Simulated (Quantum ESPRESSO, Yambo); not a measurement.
# Quasiparticle gap of PbS (Galena) in Yambo, part 2 of 3

How does a plane-wave GW calculation on PbS (Galena) run from the first input to the gap?

Quantum ESPRESSO 7.5 and Yambo 5.3.0; PBE and many-body steps on it, plane waves. Known limits of the many-body steps: not at the basis limit; model gap, bands may invert with spin-orbit coupling; no spin-orbit coupling; coarse k mesh.

So far. Step 2 (Ground state): The gap is direct, at (0.000, 0.000, -0.500). Step 3 (Bands along the symmetry lines): The gap is 0.368 eV, as in the run before at this level.

The database entry behind the starting cell differs from later determinations by our own check (about 0.1 % short), so it need not match the best structure at ambient conditions.

## Step 4: Empty states on the mesh, 4×4×4 mesh, 132 bands

Level of this step: DFT, PBE, plane waves, norm-conserving pseudopotentials (Quantum ESPRESSO).

The sums over transitions need many empty states on a uniform mesh; this step solves for them.

The input, pw.in:

```
&control
  calculation = 'nscf'
  prefix = 'x'
  outdir = 'o'
  pseudo_dir = 'pseudo'
/
&system
  ibrav = 0
  nat = 2
  ntyp = 2
  ecutwfc = 76.0
  nbnd = 132
  force_symmorphic = .true.
/
&electrons
  conv_thr = 1e-9
  electron_maxstep = 80
  diago_full_acc = .true.
  diago_thr_init = 5e-6
/
ATOMIC_SPECIES
  Pb 207.2 Pb.upf
  S 32.06 S.upf
CELL_PARAMETERS angstrom
  0.0000000000 2.9657500000 2.9657500000
  2.9657500000 -0.0000000000 2.9657500000
  2.9657500000 2.9657500000 0.0000000000
ATOMIC_POSITIONS crystal
  Pb 0.0000000000 0.0000000000 0.0000000000
  S 0.5000000000 0.5000000000 0.5000000000
K_POINTS automatic
  4 4 4 0 0 0
```

Run with:

```
> OMP_NUM_THREADS=1 mpirun -n 4 pw.x -nk 4 -in pw.in > pw.out
```

The program printed:

```text
[banner, memory and clock lines left out]
Program PWSCF v.7.5 starts

     Atomic positions and unit cell read from directory:
     o/x.save/

     Message from routine setup:
     using ibrav=0 with symmetry is DISCOURAGED, use correct ibrav instead

     G-vector sticks info

     bravais-lattice index     =            0
     lattice parameter (alat)  =       7.9259  a.u.
     unit-cell volume          =     352.0710 (a.u.)^3
     number of atoms/cell      =            2
     number of atomic types    =            2
     number of electrons       =        28.00
     number of Kohn-Sham states=          132
     kinetic-energy cutoff     =      76.0000  Ry
     charge density cutoff     =     304.0000  Ry
     Exchange-correlation= PBE
                           (   1   4   3   4   0   0   0)

     celldm(1)=   7.925897  celldm(2)=   0.000000  celldm(3)=   0.000000
     celldm(4)=   0.000000  celldm(5)=   0.000000  celldm(6)=   0.000000

     crystal axes: (cart. coord. in units of alat)
               a(1) = (   0.000000   0.707107   0.707107 )
               a(2) = (   0.707107  -0.000000   0.707107 )
               a(3) = (   0.707107   0.707107   0.000000 )

     reciprocal axes: (cart. coord. in units 2 pi/alat)
               b(1) = ( -0.707107  0.707107  0.707107 )
               b(2) = (  0.707107 -0.707107  0.707107 )
               b(3) = (  0.707107  0.707107 -0.707107 )
     Pseudo is Norm-conserving + core correction, Zval = 22.0
     Generated using ONCVPSP code by D. R. Hamann
     Using radial grid of 1692 points,  7 beta functions with:
     Pseudo is Norm-conserving + core correction, Zval =  6.0
     Generated using ONCVPSP code by D. R. Hamann
     Using radial grid of 1146 points,  6 beta functions with:
     Pb               22.00   207.20000     Pb( 1.00)
     S                 6.00    32.06000     S ( 1.00)

     48 Sym. Ops., with inversion, found

   Cartesian axes

     site n.     atom                  positions (alat units)
         1        Pb     tau(   1) = (   0.0000000   0.0000000   0.0000000  )
         2        S      tau(   2) = (   0.7071068   0.7071068   0.7071068  )

     number of k points=     8
                       cart. coord. in units 2pi/alat
        k(    1) = (   0.0000000   0.0000000   0.0000000), wk =   0.0312500
        k(    2) = (   0.1767767   0.1767767  -0.1767767), wk =   0.2500000
        k(    3) = (  -0.3535534  -0.3535534   0.3535534), wk =   0.1250000
[...]
k(    7) = (  -0.7071068   0.0000000   0.0000000), wk =   0.0937500
        k(    8) = (  -0.7071068   0.3535534   0.0000000), wk =   0.1875000

     Dense  grid:    31283 G-vectors     FFT dimensions: (  45,  45,  45)

     The potential is recalculated from file :
     o/x.save/charge-density

     Starting wfcs are   17 randomized atomic wfcs +  115 random wfcs

     Band Structure Calculation

     End of band structure calculation

          k = 0.0000 0.0000 0.0000 (  3839 PWs)   bands (ev):

  -129.8090 -71.4991 -71.4991 -71.4991  -6.9201  -6.9201  -6.9201  -6.9040
    -6.9040  -3.6873   3.8699   7.7371   7.7371   7.7371  15.1248  15.1248
    15.1248  16.6175  16.6175  16.6175  18.5810  18.9696  18.9696  19.2063
[...]
[... 5 further rows ...]
[...]
97.9345  99.6101  99.6101  99.6101

          k = 0.1768 0.1768-0.1768 (  3927 PWs)   bands (ev):

[...]
[... 5 further rows ...]
[...]
97.3967  97.3967  98.3375  98.3375

          k =-0.3536-0.3536 0.3536 (  3906 PWs)   bands (ev):

[...]
63.0714  63.0714  63.9241  65.5833  66.5053  66.5053  67.3584  67.9806
     [... 5 further rows ...]
    93.3145  93.6020  93.6020  94.8466  94.9282  94.9282  97.6214  98.6475
    98.6475  99.3227  99.3227  99.9453

          k = 0.3536 0.0000 0.0000 (  3928 PWs)   bands (ev):

     [... further k-points ...]

     highest occupied, lowest unoccupied level (ev):     9.9081   10.2763

     XML data file, pseudopotentials, collected wavefunctions
```

Elapsed: 8.2 s, on 4 MPI ranks of Arm Neoverse V2, shared host; peak memory 0.38 GiB; 32 s of CPU time.

This step gave:

| Property | Result |
| --- | --- |
| gap | 0.3682 eV |
| k of the valence top | 0, 0, -0.5 |
| k of the conduction bottom | 0, 0, -0.5 |
| least direct gap | 0.3682 eV |
| k points computed | 8 |
| lowest point of the top converged band, above the valence top | 88.2138 eV |

On this mesh the gap is 0.368 eV.

## Step 5: Conversion and set-up

This step: Yambo 5.3.0; conversion and set-up on PBE, plane waves, norm-conserving pseudopotentials.

The states are converted to the many-body program's format and the q mesh is built.

Run with:

```
> (cd o/x.save; p2y > p2y.log; mv SAVE ../..); yambo > setup.log
```

The program printed:

```text
 Yambo, version 5.3.0

 [02] CORE Variables Setup
 =========================

  [02.01] Unit cells
  ==================

  Cell kind             :  FCC
  Atoms in the cell     :  Pb  S
  number of Pb atoms    :  1
  number of S  atoms    :  1

  List of atomic masses
  Mass of Pb    :  207.2000
  Mass of S     :  32.06000

  List of atomic coordinates    : [cc]
  Pb1       :  0.000000  0.000000  0.000000  order 1
  S1       :  5.604455  5.604455  5.604455  order 2

  Alat factors          :  5.604455  5.604455  5.604455 [a.u.]
  Direct lattice volume :  352.0710 [a.u.]
  Direct lattice vectors:  A[ 1 ]  A[ 2 ]  A[ 3 ]
   A[ 1 ]:  0.000000  1.000000  1.000000  [iru]
   0.000000  5.604455  5.604455  [cc]
   A[ 2 ]:  1.000000 -0.000000  1.000000  [iru]
   5.604455 -0.000000  5.604455  [cc]
   A[ 3 ]:  1.000000  1.000000  0.000000  [iru]
   5.604455  5.604455  0.000000  [cc]

  Recip. lattice volume :  0.704546 [a.u.]
  Recip. lattice vectors:  B[ 1 ]  B[ 2 ]  B[ 3 ]
   B[ 1 ]: -0.500000  0.500000  0.500000  [iku]
  -0.560553  0.560553  0.560553  [cc]
   B[ 2 ]:  0.500000 -0.500000  0.500000  [iku]
   0.560553 -0.560553  0.560553  [cc]
   B[ 3 ]:  0.500000  0.500000 -0.500000  [iku]
   0.560553  0.560553 -0.560553  [cc]

  [02.02] Symmetries
  ==================

  Inversion symmetry    : yes
  Spatial inversion     : yes
  Inversion index       :  25
  K-space Time-reversal : no
  Magnetic symmetries   : no
  Group table correct   : yes
  Symmetries units      :  [cc]

   [S  1]:   1.0000     -0.34069E-16 -0.34069E-16 -0.34069E-16   1.0000      0.34069E-16  0.34069E-16  0.34069E-16   1.0000
   [S  2]:  -1.0000      0.34069E-16 -0.34069E-16  0.34069E-16  -1.0000      0.34069E-16 -0.34069E-16 -0.34069E-16   1.0000
   [S  3]:  -1.0000     -0.34069E-16  0.34069E-16  0.34069E-16   1.0000     -0.34069E-16 -0.34069E-16  0.34069E-16  -1.0000
[...]
[... 36 further rows ...]
   [S 47]: -0.34069E-16   1.0000      0.34069E-16  0.34069E-16 -0.34069E-16  -1.0000       1.0000      0.34069E-16 -0.34069E-16
   [S 48]: -0.34069E-16  -1.0000     -0.34069E-16  0.34069E-16  0.34069E-16   1.0000       1.0000     -0.34069E-16  0.34069E-16

  [02.03] Reciprocal space
  ========================

  nG shells         :   324
  nG charge         :  31283
  nG WFs            :   4861
  nC WFs            :   3972
  G-vecs. in first 32 shells:  [ Number ]
     1    9   15   27   51   59   65   89  113
    137   169   181   229   259   283   307   331   339
    387   411   459   531   537   561   609   645   701
    725   749   821   869   893
  ...
  Shell energy in first 32 shells:  [ mHa ]
    0.00000      471.329      628.439      1256.88      1728.21      1885.32      2513.75      2985.08      3142.19
    3770.63      4241.96      5027.51      5498.84      5655.95      6284.39      6755.72      6912.83      7541.26
[...]
BZ  K-points                                      :   64

  K/Q-points units:
  rlu = crystal or reduced units; cc = cartesian coordinates; iku = interal k-units

  K [1]          [rlu]:  0.000000  0.000000  0.000000
         WF components:   3839
  K [2]          [rlu]:  0.43103E-17  0.43103E-17  0.25000
         WF components:   3927
  K [3]          [rlu]: -0.86205E-17 -0.86205E-17 -0.50000
         WF components:   3906
  K [4]          [rlu]:  0.82859E-17  0.25000      0.25000
         WF components:   3928
  K [5]          [rlu]: -0.99326E-17  0.25000     -0.50000
         WF components:   3940
  [... 2 further k-points ...]
  K [8]          [rlu]:  0.250000 -0.500000 -0.250000
         WF components:   3972

  [02.05] Energies & Occupations
  ==============================

  [X] === General ===
  [X] Electronic Temperature                        :  0.000000  0.000000 [eV K]
  [X] Bosonic    Temperature                        :  0.000000  0.000000 [eV K]
  [X] Finite Temperature mode                       : no
  [X] El. density                                   :  0.53669E+24 [cm-3]
  [X] Fermi Level                                   :  9.908065 [eV]

  [X] === Gaps and Widths ===
  [X] Conduction Band Min                           :  0.368214 [eV]
  [X] Valence Band Max                              :  0.000000 [eV]
  [X] Filled Bands                                  :  14
  [X] Empty Bands                                   :   15  132
  [X] Direct Gap                                    :  0.368214 [eV]
  [X] Direct Gap localized at k                     :  3
  [X] Indirect Gap                                  :  0.368214 [eV]
  [X] Indirect Gap between kpts                     :  3  3
  [X] Last valence band width                       :  3.438853 [eV]
  [X] 1st conduction band width                     :  4.848504 [eV]

  E @ K [1]:  [eV]
  -139.7170  -81.4072  -81.4072  -81.4072  -16.8281  -16.8281  -16.8281  -16.8121
  -16.81207 -13.59531  -6.03815  -2.17100  -2.17100  -2.17100   5.21672   5.21672
   5.216717  6.709459  6.709459  6.709459  8.672974  9.061527  9.061527  9.298259
[...]
occ @ K [1]
[...]
E @ K [2]:  [eV]
[...]
occ @ K [2]
[...]
E @ K [3]:  [eV]
[...]
occ @ K [3]
[...]
E @ K [4]:  [eV]
[...]
occ @ K [4]
[...]
E @ K [5]:  [eV]
[...]
occ @ K [5]
[...]
[... 2 further k-points ...]
  E @ K [8]:  [eV]
[...]
occ @ K [8]
[...]
0.000000  0.000000  0.000000  0.000000  0.000000  0.000000  0.000000  0.000000
   0.000000  0.000000  0.000000  0.000000  0.000000  0.000000  0.000000  0.000000

 [03] Transferred momenta grid and indexing
 ==========================================

 IBZ Q-points                                      :   8
 BZ  Q-points                                      :   64

 K/Q-points units:
 rlu = crystal or reduced units; cc = cartesian coordinates; iku = interal k-units

 Q [1]          [rlu]:  0.000000  0.000000  0.000000
 Q [2]          [rlu]:  0.43103E-17  0.43103E-17  0.25000
 Q [3]          [rlu]: -0.86205E-17 -0.86205E-17 -0.50000
[...]
Q [7]          [rlu]: -0.16572E-16 -0.50000     -0.50000
 Q [8]          [rlu]:  0.250000 -0.500000 -0.250000

  [03.01] X indexes
  =================

   [03.01.01] Sigma indexes
   ========================

 [06] Game Over & Game summary
```

[end of part 2 of 3]

[Paths, hosts, dates, memory and timing lines, banners, echoed tables and standing remarks are left out of the program output.]

[Logs are printed without paths, hosts, clocks, repeated set-up lines and the standing remarks that a program may print on its own settings, such as how far it seeks lower states.]

[Runs of the session that timed out or met a known fault of the program may be left out.]

[Hosts, paths, dates, database ids (printed as entryN), source tags and the programs' standing remarks are cut or masked in the printed files.]
